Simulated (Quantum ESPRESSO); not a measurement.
## SrCo2P2: magnetism against volume

Wanted: the trend of the moments of SrCo2P2 with volume.

Method: PBE; plane waves with GBRV 1.5 PBE potentials, no spin-orbit coupling, in Quantum ESPRESSO 7.5.

Most raw output is cut from this account.

### 1. The starting structure

It takes space group I4/mmm (No. 139, tetragonal). The conventional cell has a = 3.794 Å, b = 3.794 Å, c = 11.610 Å, α = 90.00°, β = 90.00°, γ = 90.00°. Sr has 8 P at 3.18 Å and 8 Co at 3.47 Å nearest. Co has 4 P at 2.24 Å and 4 Co at 2.68 Å and 4 Sr at 3.47 Å nearest. Nearest to P lie 4 Co at 2.24 Å and 4 Sr at 3.18 Å. Farther neighbours are not listed.

The cell comes from the Crystallography Open Database.

### 2. Volume 0.92, ferro ++

All lengths scale alike; the factor is that of the volume. Atoms keep their fractional places. Seeded atoms are those given a starting moment.

pw.in reads:

```
&CONTROL
  calculation = 'scf'
  prefix = 'pwscf'
  outdir = './tmp'
  pseudo_dir = './pseudo'
  disk_io = 'nowf'
  tprnfor = .true.
  tstress = .true.
/
&SYSTEM
  ibrav = 0
  nat = 5
  ntyp = 3
  ecutwfc = 40
  ecutrho = 280
  nbnd = 39
  occupations = 'smearing'
  smearing = 'fd'
  degauss = 0.00367493
  nspin = 2
  starting_magnetization(1) = 0
  starting_magnetization(2) = 0.1176
  starting_magnetization(3) = 0
/
&ELECTRONS
  conv_thr = 1d-08
  electron_maxstep = 150
  mixing_beta = 0.3
/
ATOMIC_SPECIES
Sr     87.6200 sr_pbe_v1.uspp.F.UPF
Co     58.9332 co_pbe_v1.2.uspp.F.UPF
P      30.9738 p_pbe_v1.5.uspp.F.UPF
CELL_PARAMETERS bohr
  -3.4865465960    3.4865465960   10.6691634104
   3.4865465960   -3.4865465960   10.6691634104
   3.4865465960    3.4865465960  -10.6691634104
ATOMIC_POSITIONS crystal
Sr      0.0000000000    0.0000000000    0.0000000000
Co      0.7500000000    0.2500000000    0.5000000000
Co      0.2500000000    0.7500000000    0.5000000000
P       0.3525000000    0.3525000000    0.0000000000
P       0.6475000000    0.6475000000    0.0000000000
K_POINTS automatic
10 10 10 0 0 0
```

Started as:

```sh
> OMP_NUM_THREADS=1 mpirun -n 4 pw.x -nk 4 -in pw.in > pw.out
```

Run time: 4.8 min. Hardware: 4 MPI ranks of Intel Xeon Platinum 8375C at 2.90GHz (Ice Lake), shared host; peak memory 0.82 GiB; 19 min of CPU time.

Spin moment in the atom's sphere by atom:

```
atom  spin moment in the atom's sphere (μB)
 Sr1                                  0.004
 Co2                                  0.245
 Co3                                  0.245
  P4                                 -0.001
  P5                                 -0.001
```

Read from the output:

```
smearing term TS       : 0.03039 eV
pressure               : 8.432 GPa
magnetization          : 0.489 μB
absolute magnetization : 0.555 μB
final state            : ferromagnetic
```

### 3. Volume 0.92, antiferro +-

pw.in, as its differences from that of step 2:

```diff
@@ -12,6 +12,6 @@
   nat = 5
-  ntyp = 3
+  ntyp = 4
   ecutwfc = 40
   ecutrho = 280
-  nbnd = 39
+  nbnd = 37
   occupations = 'smearing'
@@ -22,3 +22,4 @@
   starting_magnetization(2) = 0.1176
-  starting_magnetization(3) = 0
+  starting_magnetization(3) = -0.1176
+  starting_magnetization(4) = 0
 /
@@ -31,3 +32,4 @@
 Sr     87.6200 sr_pbe_v1.uspp.F.UPF
-Co     58.9332 co_pbe_v1.2.uspp.F.UPF
+Co1    58.9332 co_pbe_v1.2.uspp.F.UPF
+Co2    58.9332 co_pbe_v1.2.uspp.F.UPF
 P      30.9738 p_pbe_v1.5.uspp.F.UPF
@@ -39,4 +41,4 @@
 Sr      0.0000000000    0.0000000000    0.0000000000
-Co      0.7500000000    0.2500000000    0.5000000000
-Co      0.2500000000    0.7500000000    0.5000000000
+Co1     0.7500000000    0.2500000000    0.5000000000
+Co2     0.2500000000    0.7500000000    0.5000000000
 P       0.3525000000    0.3525000000    0.0000000000
```

Run time: 5.5 min. Hardware: 4 MPI ranks; peak memory 0.87 GiB; 22 min of CPU time.

Spin moment in the atom's sphere by atom:

```
atom  spin moment in the atom's sphere (μB)
 Sr1                                 0.0000
 Co2                                -0.0011
 Co3                                -0.0014
  P4                                 0.0000
  P5                                 0.0000
```

Read from the output:

| Property | Result |
| --- | --- |
| smearing term TS | 0.03749 eV |
| pressure | 8.174 GPa |
| magnetization | 0 μB |
| absolute magnetization | 0 μB |
| final state | non-magnetic |

### 4. Volume 0.92, no spin polarisation

pw.in reads:

```
&CONTROL
  calculation = 'scf'
  prefix = 'pwscf'
  outdir = './tmp'
  pseudo_dir = './pseudo'
  disk_io = 'nowf'
  tprnfor = .true.
  tstress = .true.
/
&SYSTEM
  ibrav = 0
  nat = 5
  ntyp = 3
  ecutwfc = 40
  ecutrho = 280
  nbnd = 37
  occupations = 'smearing'
  smearing = 'fd'
  degauss = 0.00367493
/
&ELECTRONS
  conv_thr = 1d-08
  electron_maxstep = 150
  mixing_beta = 0.3
/
ATOMIC_SPECIES
Sr     87.6200 sr_pbe_v1.uspp.F.UPF
Co     58.9332 co_pbe_v1.2.uspp.F.UPF
P      30.9738 p_pbe_v1.5.uspp.F.UPF
CELL_PARAMETERS bohr
  -3.4865465960    3.4865465960   10.6691634104
   3.4865465960   -3.4865465960   10.6691634104
   3.4865465960    3.4865465960  -10.6691634104
ATOMIC_POSITIONS crystal
Sr      0.0000000000    0.0000000000    0.0000000000
Co      0.7500000000    0.2500000000    0.5000000000
Co      0.2500000000    0.7500000000    0.5000000000
P       0.3525000000    0.3525000000    0.0000000000
P       0.6475000000    0.6475000000    0.0000000000
K_POINTS automatic
10 10 10 0 0 0
```

Run time: 2.5 min. Hardware: 4 MPI ranks; peak memory 0.61 GiB.

Read from the output:

| Property | Result |
| --- | --- |
| smearing term TS | 0.03749 eV |
| pressure | 8.15 GPa |
| final state | non-magnetic (no spin polarisation) |

### 5. Volume 1.08, ferro ++

pw.in, as its differences from that of step 4:

```diff
@@ -15,3 +15,3 @@
   ecutrho = 280
-  nbnd = 37
+  nbnd = 39
   occupations = 'smearing'
@@ -19,2 +19,6 @@
   degauss = 0.00367493
+  nspin = 2
+  starting_magnetization(1) = 0
+  starting_magnetization(2) = 0.1176
+  starting_magnetization(3) = 0
 /
@@ -30,5 +34,5 @@
 CELL_PARAMETERS bohr
-  -3.4865465960    3.4865465960   10.6691634104
-   3.4865465960   -3.4865465960   10.6691634104
-   3.4865465960    3.4865465960  -10.6691634104
+  -3.6779637944    3.6779637944   11.2549182005
+   3.6779637944   -3.6779637944   11.2549182005
+   3.6779637944    3.6779637944  -11.2549182005
 ATOMIC_POSITIONS crystal
```

Elapsed: 6.3 min, on 4 MPI ranks; peak memory 0.98 GiB.

Read from the output:

| Quantity | Value |
| --- | --- |
| smearing term TS | 0.03014 eV |
| pressure | -9.155 GPa |
| magnetization | 0.852 μB |
| absolute magnetization | 0.977 μB |
| final state | ferromagnetic |
| largest moment | 0.4284 μB |

### 6. All points

The runs not shown differ from these in the moved quantity alone.

States, by row:

```
volume       ferro ++  antiferro +-  no spin polarisation
  0.92  ferromagnetic  non-magnetic          non-magnetic
  0.96  ferromagnetic  non-magnetic          non-magnetic
     1  ferromagnetic  non-magnetic          non-magnetic
  1.04  ferromagnetic  non-magnetic          non-magnetic
  1.08  ferromagnetic  non-magnetic          non-magnetic
```

Table of largest site moment by volume:

```
volume (factor)  ferro ++ (μB)  antiferro +- (μB)
         0.9200          0.245            0.00143
         0.9600          0.297             5.7e-4
         1.0000          0.342             1.0e-4
         1.0400          0.385             2.7e-4
         1.0800          0.428            0.00119
```

The energy less that of the parallel start by volume; values in meV a seeded atom:

```
volume (factor)  antiferro +-  no spin polarisation
         0.9200          2.20                  2.17
         0.9600          4.52                  4.48
         1.0000          7.27                  7.23
         1.0400          10.3                  10.3
         1.0800          13.7                  13.7
```

Table of energy over the lowest by volume; values in meV an atom:

```
volume (factor)  ferro ++  antiferro +-  no spin polarisation
         0.9200      22.7          23.5                  23.5
         0.9600     0.254          2.06                  2.05
         1.0000         0          2.91                  2.89
         1.0400      17.5          21.6                  21.6
         1.0800      49.2          54.7                  54.6
```

### 7. What came out

```
moment, parallel start       : 0.245 to 0.428 μB
states met from these starts : ferromagnetic and non-magnetic
```

What this shows: The moment of the parallel start goes from 0.245 μB at 0.92 to 0.428 μB at 1.08. The net moment of the cell goes from 0.489 to 0.852 μB. The radius of the spheres follows the nearest distance, so part of the change of the site moments is the spheres'. Some or all runs of the second start lost their moments or typed signs, and their energies are those of the state reached. The largest moment of the start antiferro +- lies between 1.0e-4 and 0.00143 μB. The start antiferro +- lies over the parallel one at every finished point, by 2.20 to 13.7 meV a seeded atom.

[Logs and program files are shortened in this print: banners, set-up blocks, solver, clock and traceback lines can be left out without a mark of their own.]

[Logs are printed without paths, hosts, clocks, repeated set-up lines and the standing remarks that a program may print on its own settings, such as how far it seeks lower states.]

[Hosts, paths, dates, database ids (printed as entryN), source tags and the programs' standing remarks are cut or masked in the printed files.]

[Where a cell is said to come from a database of computed structures, the database is the Materials Project.]
